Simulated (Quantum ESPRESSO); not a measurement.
# MnSb: orders under volume, part 2 of 2

How does volume change the magnetic state of MnSb?

Quantum ESPRESSO 7.5; PBEsol; plane waves with GBRV 1.5 PBEsol potentials, no spin-orbit coupling.

So far, absolute magnetization (μB): step 2 (volume 0.94, ferro ++) 7.08; step 3 (antiferromagnetic, Kohn–Sham states 39, start moments [3.5 …) 6.79; step 5 (cell volume +17.0 %, value 1.1 factor) 8.18.

The database entry behind the starting cell differs from later determinations by our own check (a about 0.5 % long), so it need not match the best structure at ambient conditions.

### Step 6. A faulty input

As a test, an input with a fault in it is run.

File pw.in:

```
&CONTROL
  calculation = 'scf'
  prefix = 'pwscf'
  outdir = './tmp'
  pseudo_dir = './pseudo'
  disk_io = 'nowf'
  tprnfor = .true.
  tstress = .true.
/
&SYSTEM
  ibrav = 0
  nat = 4
  ntyp = 2
  ecutwfc = 8
  ecutrho = 280
  nbnd = 43
  occupations = 'smearing'
  smearing = 'fd'
  degauss = 0.00999582
  nspin = 2
  starting_magnetization(1) = 0.2333
  starting_magnetization(2) = 0
/
&ELECTRONS
  conv_thr = 8d-09
  electron_maxstep = 50
  mixing_beta = 0.3
/
ATOMIC_SPECIES
Mn     54.9380 mn_pbesol_v1.5.uspp.F.UPF
Sb    121.7600 sb_pbesol_v1.4.uspp.F.UPF
CELL_PARAMETERS angstrom
   4.1500000000    0.0000000000    0.0000000000
  -2.0750000000    3.5940054257    0.0000000000
   0.0000000000    0.0000000000    5.7800000000
ATOMIC_POSITIONS crystal
Mn      0.0000000000    0.0000000000    0.0000000000
Mn      0.0000000000    0.0000000000    0.5000000000
Sb      0.3333333333    0.6666666667    0.2500000000
Sb      0.6666666667    0.3333333333    0.7500000000
K_POINTS automatic
8 8 8 0 0 0
```

Launch:

```sh
$ OMP_NUM_THREADS=1 mpirun -n 2 pw.x -nk 2 -in pw.in > pw.out
```

The log of the run:

```text
[banner, memory and clock lines left out]
Program PWSCF v.7.5 starts

     Message from routine setup:
     using ibrav=0 with symmetry is DISCOURAGED, use correct ibrav instead

     bravais-lattice index     =            0
     lattice parameter (alat)  =       7.8424  a.u.
     unit-cell volume          =     581.7699 (a.u.)^3
     number of atoms/cell      =            4
     number of atomic types    =            2
     number of electrons       =        60.00
     number of Kohn-Sham states=           43
     kinetic-energy cutoff     =       8.0000  Ry
     charge density cutoff     =     280.0000  Ry
     scf convergence threshold =      8.0E-09
     mixing beta               =       0.3000
     number of iterations used =            8  plain     mixing
     Exchange-correlation= SLA  PW   PSX  PSC
                           (   1   4  10   8   0   0   0)

     [... lines left out ...]
     PseudoPot. # 1 for Mn read from file:
     mn_pbesol_v1.5.uspp.F.UPF
     Pseudo is Ultrasoft + core correction, Zval = 15.0

     PseudoPot. # 2 for Sb read from file:
     sb_pbesol_v1.4.uspp.F.UPF
     Pseudo is Ultrasoft + core correction, Zval = 15.0

     atomic species   valence    mass     pseudopotential
     Mn               15.00    54.93800     Mn( 1.00)
     Sb               15.00   121.76000     Sb( 1.00)

     Starting magnetic structure
     atomic species   magnetization
     Mn              0.233
     Sb              0.000

     24 Sym. Ops., with inversion, found (12 have fractional translation)

   Cartesian axes

     site n.     atom                  positions (alat units)
         1        Mn     tau(   1) = (   0.0000000   0.0000000   0.0000000  )
         2        Mn     tau(   2) = (   0.0000000   0.0000000   0.6963855  )
         3        Sb     tau(   3) = (  -0.0000000   0.5773503   0.3481928  )
         4        Sb     tau(   4) = (   0.5000000   0.2886751   1.0445783  )

     number of k points=    50  Fermi-Dirac smearing, width (Ry)=  0.0100

     Dense  grid:    46007 G-vectors     FFT dimensions: (  45,  45,  60)

     Smooth grid:     1753 G-vectors     FFT dimensions: (  15,  15,  20)

     Check: negative core charge=   -0.000030
     Generating pointlists ...
     new r_m :   0.2781 (alat units)  2.1811 (a.u.) for type    1
     new r_m :   0.2781 (alat units)  2.1811 (a.u.) for type    2

     Initial potential from superposition of free atoms

     starting charge      56.9998, renormalised to      60.0000
     Starting wfcs are   44 randomized atomic wfcs

     Self-consistent Calculation

     iteration #  1     ecut=     8.00 Ry     beta= 0.30
     Davidson diagonalization with overlap
     ethr =  1.00E-02,  avg # of iterations =  6.2

     total energy              =    -662.10792418 Ry
     estimated scf accuracy    <     139.04065370 Ry

     total magnetization       =     0.98 Bohr mag/cell
     absolute magnetization    =     1.00 Bohr mag/cell

     [... further iterations left out ...]

     iteration # 20     ecut=     8.00 Ry     beta= 0.30
     Davidson diagonalization with overlap
     ethr =  2.94E-11,  avg # of iterations =  2.0

     negative rho (up, down):  4.344E-03 4.344E-03

     Magnetic moment per site  (integrated on atomic sphere of radius R)
     atom   1 (R=0.278)  charge= 12.3441  magn= -0.0003
     atom   2 (R=0.278)  charge= 12.3441  magn= -0.0003
     atom   3 (R=0.278)  charge= 13.0612  magn=  0.0000
     atom   4 (R=0.278)  charge= 13.0612  magn=  0.0000

     End of self-consistent calculation

     Number of k-points >= 100: set verbosity='high' to print the bands.

     the Fermi energy is    15.7684 ev

!    total energy              =    -642.16925510 Ry
     estimated scf accuracy    <          7.6E-09 Ry
     smearing contrib. (-TS)   =      -0.01573641 Ry
     internal energy E=F+TS    =    -642.15351869 Ry

     The total energy is F=E-TS. E is the sum of the following terms:
     one-electron contribution =    -134.48914040 Ry
     hartree contribution      =      86.13749819 Ry
     xc contribution           =    -112.96090504 Ry
     ewald contribution        =    -480.84097145 Ry

     total magnetization       =    -0.00 Bohr mag/cell
     absolute magnetization    =     0.00 Bohr mag/cell

     convergence has been achieved in  20 iterations

     negative rho (up, down):  4.344E-03 4.344E-03

     Forces acting on atoms (cartesian axes, Ry/au):

     atom    1 type  1   force =     0.00000000    0.00000000   -0.00000000
     atom    2 type  1   force =    -0.00000000   -0.00000000   -0.00000000
     atom    3 type  2   force =     0.00000000   -0.00000000    0.00000000
     atom    4 type  2   force =    -0.00000000    0.00000000    0.00000000

     Total force =     0.000000     Total SCF correction =     0.000000

     Computing stress (Cartesian axis) and pressure

     negative rho (up, down):  4.344E-03 4.344E-03
          total   stress  (Ry/bohr**3)                   (kbar)     P=   -32331.86
  -0.21903233   0.00000000   0.00000000       -32220.77        0.00        0.00
   0.00000000  -0.21903233  -0.00000000            0.00   -32220.77       -0.00
   0.00000000  -0.00000000  -0.22129784            0.00       -0.00   -32554.04
```

Run time: 34 s. Hardware: 2 MPI ranks of Intel Xeon 6975P-C (Granite Rapids), shared host; peak memory 0.3 GiB.

Convergence was reached, yet the input spoils the result.

The fault in the input: a cutoff far too low.

The two runs compared:

```
                   quantity  this run  same start on sound input  difference
        largest moment (μB)  2.512e-4                     3.4283       -3.43
         magnetization (μB)         0                      6.704       -6.70
absolute magnetization (μB)         0                      7.559       -7.56
```

The two runs differ clearly in the largest moment: 2.5e-4 μB against 3.43 μB.

### Step 7. All points

The runs not shown differ from these in the moved quantity alone.

States, by row:

```csv
volume,ferro ++,antiferro +-,no spin polarisation
0.94,ferromagnetic,antiferromagnetic,non-magnetic
0.97,ferromagnetic,antiferromagnetic,non-magnetic
1,ferromagnetic,antiferromagnetic,non-magnetic
1.03,ferromagnetic,antiferromagnetic,non-magnetic
1.06,ferromagnetic,antiferromagnetic,non-magnetic
1.1,ferromagnetic,antiferromagnetic,non-magnetic
```

Largest site moment against volume:

```csv
volume (factor),ferro ++ (μB),antiferro +- (μB)
0.9400,3.20,3.12
0.9700,3.32,3.25
1.0000,3.43,3.37
1.0300,3.52,3.47
1.0600,3.61,3.57
1.1000,3.71,3.68
```

The energy less that of the parallel start by volume; values in meV a seeded atom:

| volume (factor) | antiferro +- | no spin polarisation |
| --- | --- | --- |
| 0.9400 | 90.0 | 701 |
| 0.9700 | 93.7 | 800 |
| 1.0000 | 97.0 | 900 |
| 1.0300 | 99.9 | 1000 |
| 1.0600 | 102 | 1098 |
| 1.1000 | 105 | 1225 |

Energy over the lowest against volume; values in meV an atom:

```csv
volume (factor),ferro ++,antiferro +-,no spin polarisation
0.9400,0,45.0,351
0.9700,19.5,66.3,420
1.0000,44.5,92.9,495
1.0300,74.2,124,574
1.0600,108,159,657
1.1000,158,211,771
```

### Step 8. Summary of results

```yaml
moment_parallel_start: 3.20 to 3.71 μB
states_met_from_these_starts: antiferromagnetic and ferromagnetic
```

The moment of the parallel start goes from 3.20 μB at 0.94 to 3.71 μB at 1.1. The net moment of the cell goes from 6.29 to 7.20 μB. The radius of the spheres follows the nearest distance, so part of the change of the site moments is the spheres'. The largest moment of the start antiferro +- lies between 3.12 and 3.68 μB. The start antiferro +- lies over the parallel one at every finished point, by 90.0 to 105 meV a seeded atom. Energies are free energies at an electronic temperature of 1580 K, which lowers moments and differences where the moments are itinerant.

[Logs and program files are shortened in this print: banners, set-up blocks, solver, clock and traceback lines can be left out without a mark of their own.]

[Logs are printed without paths, hosts, clocks, repeated set-up lines and the standing remarks that a program may print on its own settings, such as how far it seeks lower states.]

[Hosts, paths, dates, database ids (printed as entryN), source tags and the programs' standing remarks are cut or masked in the printed files.]

[Where a cell is said to come from a database of computed structures, the database is the Materials Project.]
